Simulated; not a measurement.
WO2 sheet (P-6m2):

```
CELL_PARAMETERS angstrom
2.83407 0.00000 0.00000
1.41703 2.45438 0.00000
0.00000 0.00000 28.87926
ATOMIC_POSITIONS crystal
W 0.33333 0.33333 0.33104
O 0.00000 0.00000 0.37383
O 0.00000 0.00000 0.28825
```

Question: How large are the leading components of χ(2) far below the gap, by density functional theory with PBE, without spin-orbit coupling?

Answer: By program:

| component | unnamed code, PBE, with local fields (nm·pm/V) |
| --- | --- |
| xxy | 55.2 |
| yyy | 55.2 |

Sizes are given without sign. The space group P-6m2 has no centre of inversion. A semilocal gap that is too small makes χ(2) too large.

Cells made by substitution are models, which may or may not match a known phase.

Measured cost of the runs behind these results (PBE, WO2, 3 atoms, cutoff 420 eV), all on 4 threads of Intel Xeon Platinum 8375C at 2.90GHz (Ice Lake), shared host:

| run | k-mesh | wall time |
| --- | --- | --- |
| cell relaxation | 12×12×1 | 12 s |
| SCF and bands | 11×11×1 | 3.6 s |
| dielectric response | 11×11×1 | 3.5 min |

[Logs are printed without paths, hosts, clocks, repeated set-up lines and the standing remarks that a program may print on its own settings, such as how far it seeks lower states.]
